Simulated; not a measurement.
**Scattering from amorphous 29Ga2O3-71GeO2 (mol %) after ab initio dynamics**

How the cell was made: 86 atoms (14 Fe, 17 Ge, 55 O) placed at random at 3.74 g/cm^3, melted at 5000 K for 10 ps at fixed volume with the Morse and Coulomb pair potential with partial charges (Pedone, Malavasi, Menziani, Cormack and Segre, J. Phys. Chem. B 110, 11780 (2006)). Quenched from 5000 K to 300 K at 100 K/ps and fixed volume, held 5 ps, then minimised at fixed cell. Then Fe was replaced by Ga and the cell scaled by 1.006 (the potential has no terms for the new elements, so the cell is a start for a DFT relaxation). It then ran for 0.21 ps of ab initio molecular dynamics with the program (PBE, PAW, plane waves); the last two thirds are averaged (138 frames, mean temperature 370 K). Composition: Ga 16.3, Ge 19.8, O 64.0 atom %, 86 atoms, 3.916 g/cm³.

The question is how far the functional moves the structure, and what X-rays and neutrons would then show.

The step of 1 fs has to resolve the fastest vibration, that of the lightest atoms and stiffest bonds. The volume is fixed, since the run is too short for a cell to find its own; the mean pressure then hints how far the functional is from its own density, with errors up to a few GPa from cell size, k-points and loose SCF steps (the program warns of the last). One k-point, Γ, is the usual economy for a cell of this size.

input.yaml:

```yaml
crystal:
  lattice:
    - [10.94387, 0.0, 0.0]
    - [0.0, 10.94387, 0.0]
    - [0.0, 0.0, 10.94387]
  atoms:
    - { symbol: Ga, position: [0.08249, 0.75111, 0.97763] }
    - { symbol: Ga, position: [0.80927, 0.3933, 0.03783] }
    - { symbol: Ga, position: [0.9255, 0.9024, 0.19581] }
    - { symbol: Ga, position: [0.24964, 0.55693, 0.84363] }
[... 80 atom lines left out ...]
    - { symbol: O, position: [0.43661, 0.26314, 0.12857] }
    - { symbol: O, position: [0.63233, 0.64536, 0.96859] }
kpoints:
  mp_grid: { grid: [1, 1, 1] }
hamiltonian:
  xc: pbe
scf:
  occupations: { method: fixed }
output:
  forces: true
  stress: true
md:
  timestep: 1.0
  n_steps: 206
  ensemble: nvt_nose_hoover
  temperature: 300
  initial_velocities: maxwell_boltzmann
  seed: 8838
```

```console
$ dft run input.yaml --threads 4 --pin off --max-ram 8192MiB --backend cpu --events-out ev --progress --plain --runs-dir out
```

```text
Warning: md: disabling space-group detection — thermal motion breaks the input geometry's symmetry, so no spatial operation reduces the k-mesh or symmetrises the density; time reversal is kept, so that k and −k are [...]
Warning: output.stress: scf.convergence.dr2_threshold = 8.6e-8 eV (the default of an md: trajectory) is looser than the 8.6e-9 eV advised for a printed stress (1e-10 eV for each atom of the cell: 86). What an SCF [...]
Warning: RAYON_NUM_THREADS=4 ignored (pool sized by the plan → 4); use --threads N
Engine: dft, aarch64-unknown-linux-gnu
Pseudopotential: Ga, paw, valence charge 13, recommended cutoff 420 eV (normal), Ga.paw
Pseudopotential: Ge, paw, valence charge 14, recommended cutoff 420 eV (normal), Ge.paw
Pseudopotential: O, paw, valence charge 6, recommended cutoff 420 eV (normal), O.paw
Functional definition: PBE
Crystal: 86 atoms, lattice volume = 1310.729 Å³
Basis set: ecut = 420 eV, 25677 PW (Γ), exchange–correlation on 150×150×150 points (8 copies of the dense FFT grid, shifted against one another)
Bands: 461, of which v1, the nominal top of the filled ones, is band 375 counted from 1 (374 counted from 0)
k-points: 1
[... other set-up lines, SCF lines and steps between those shown are left out ...]
md step     0: t =     0.00 fs  T =   300.0 K  F+E_penalty+E_count = -157176.10222384 eV  E_kin = 3.296130 eV  conserved = -157172.80609386 eV  P_inst = -0.4630 GPa  (9 SCF iters)
md step    23: t =    23.00 fs  T =   393.1 K  F+E_penalty+E_count = -157177.17350630 eV  E_kin = 4.318686 eV  conserved = -157172.80747137 eV  P_inst = -4.2372 GPa  (3 SCF iters)
md step    46: t =    46.00 fs  T =   325.9 K  F+E_penalty+E_count = -157176.58324099 eV  E_kin = 3.580498 eV  conserved = -157172.80753432 eV  P_inst = -5.0289 GPa  (3 SCF iters)
md step    69: t =    69.00 fs  T =   414.0 K  F+E_penalty+E_count = -157177.78793533 eV  E_kin = 4.548847 eV  conserved = -157172.80875376 eV  P_inst = -3.7722 GPa  (3 SCF iters)
md step    92: t =    92.00 fs  T =   342.3 K  F+E_penalty+E_count = -157177.34284811 eV  E_kin = 3.760418 eV  conserved = -157172.80852792 eV  P_inst = -3.4319 GPa  (3 SCF iters)
md step   115: t =   115.00 fs  T =   381.2 K  F+E_penalty+E_count = -157178.03435897 eV  E_kin = 4.188641 eV  conserved = -157172.80904467 eV  P_inst = -3.0751 GPa  (2 SCF iters)
md step   138: t =   138.00 fs  T =   352.8 K  F+E_penalty+E_count = -157177.92928531 eV  E_kin = 3.875892 eV  conserved = -157172.80916734 eV  P_inst = -3.9785 GPa  (3 SCF iters)
md step   161: t =   161.00 fs  T =   367.6 K  F+E_penalty+E_count = -157178.27031945 eV  E_kin = 4.038889 eV  conserved = -157172.80940147 eV  P_inst = -2.2695 GPa  (4 SCF iters)
md step   184: t =   184.00 fs  T =   349.1 K  F+E_penalty+E_count = -157178.27152162 eV  E_kin = 3.835913 eV  conserved = -157172.80896897 eV  P_inst = -1.9670 GPa  (4 SCF iters)
md step   206: t =   206.00 fs  T =   332.7 K  F+E_penalty+E_count = -157178.30344438 eV  E_kin = 3.655850 eV  conserved = -157172.80889422 eV  P_inst = -2.6305 GPa  (8 SCF iters)
[... last step's energies and forces left out ...]
--- MD trajectory: 206 steps, t = 0.0 → 206.0 fs ---
  final state: T = 332.7 K   F+E_penalty+E_count = -157178.30344438 eV   E_kin = 3.655850 eV
  conserved energy: peak-to-peak 5.057e-3 eV (5.880e-5 eV/atom) over 206.0 fs
```

Run time: 29 min on 4 threads of Arm Neoverse V2, with other jobs on the host, peak memory 2 GiB.

S(Q) is the Faber–Ziman total, Σ ci cj fi fj (Sij − 1)/⟨f⟩² + 1. Below 4 Å⁻¹ the partials are summed on the cell's own reciprocal vectors (from 0.57 Å⁻¹) and folded with a Gaussian of σ = 0.13 Å⁻¹; above it they are transforms of g(r) out to 7.4 Å, tapered over the last 40 %. The fold lowers sharp peaks, and with so few vectors their positions are good to about 0.1 Å⁻¹. X-rays take neutral-atom form factors, neutrons coherent lengths (Ga 7.288, Ge 8.185, O 5.8037 fm). G(r) = 4πrρ₀[g(r) − 1] carries the resolution of a Lorch-windowed transform up to 20 Å⁻¹. The patterns are simulated, not measured. The cell is small: beyond half the box only the part of each shell inside it is counted, and low-Q values rest on few vectors.

```csv
pair,counted to (Å),"mean distance, DFT (Å)","neighbours, DFT"
Ge–O,2.30,1.81,4.14
Ga–O,2.49,2.01,5.05
Ga–Ga,4.04,3.33,4.29
O–O,3.72,3.03,9.48
Ga–Ge,4.00,3.39,3.77
Ge–Ge,3.82,3.36,2.47
```

Neighbours are of the second element around the first, counted to the first minimum of the DFT pair function.

```
Q (Å⁻¹)  X-ray  neutron
    1.0   0.01     0.37
    1.3   0.13     0.46
    1.6   1.13     1.11
    1.9   0.76     0.74
    2.2   1.07     0.65
    2.5   1.12     0.58
    2.8   0.54     0.82
    3.1   0.48     0.80
    3.4   0.61     0.82
    3.7   1.20     1.12
    4.0   1.49     1.27
    4.3   1.50     1.38
    4.6   1.25     1.35
    4.9   0.94     1.19
    5.2   0.75     0.92
    5.5   0.77     0.74
    5.8   0.92     0.73
    6.1   1.02     0.80
    6.4   0.99     0.87
    6.7   0.91     0.96
    7.0   0.94     1.08
    7.3   1.07     1.19
    7.6   1.18     1.21
    7.9   1.15     1.12
    8.2   1.04     1.00
    8.5   0.94     0.95
    8.8   0.91     0.94
    9.1   0.94     0.93
    9.4   0.97     0.91
    9.7   0.97     0.92
   10.0   0.97     0.96
   10.3   1.00     1.00
   10.6   1.03     1.04
   10.9   1.05     1.07
   11.2   1.05     1.07
   11.5   1.05     1.06
   11.8   1.02     1.03
```

Maxima of G(r), r in Å (Å⁻²): X-ray: 1.84 (2.06), 3.40 (2.47), 4.26 (0.11), 5.40 (0.44); neutron: 1.84 (3.16), 2.94 (0.55), 4.41 (0.66).

Bonded neighbours (only these pairs count: cutoffs Ga–O 3 Å, Ge–O 2.3 Å): Ga: 4 0.5 %, 5 48 %, 6 49 %, 7 2.9 %; Ge: 4 86 %, 5 14 %; O: 2 39 %, 3 52 %, 4 8.5 %. Bridging oxygens per network former of four or fewer bonds: Ge: Q0 6.8 %, Q1 6.8 %, Q2 25 %, Q3 52 %, Q4 9.6 %. Oxygen by network formers bound (Si, B, P, Ge and Al count): none 11 %, one 50 %, two 39 %. O–Ge–O peak at 110°, Ge–O–Ge peak at 142° and O–Ga–O peak at 82°. These counts come from 15 frames.

**Reading.** At this density the functional gives a mean pressure of -2.8 GPa, so it would shrink the cell if let. Anions around each cation, with the position of the first peak: Ga 5.1 (Ga–O 1.90 Å, to 2.49 Å) and Ge 4.1 (Ge–O 1.78 Å, to 2.30 Å). The weights that differ most between the probes (X-ray, neutron): O–O 0.10 and 0.32, Ga–Ge 0.23 and 0.09 and Ge–Ge 0.15 and 0.06. So short a run can't rebuild the bonding pattern of the start.

[Logs are printed without paths, hosts, clocks, repeated set-up lines and the standing remarks that a program may print on its own settings, such as how far it seeks lower states.]
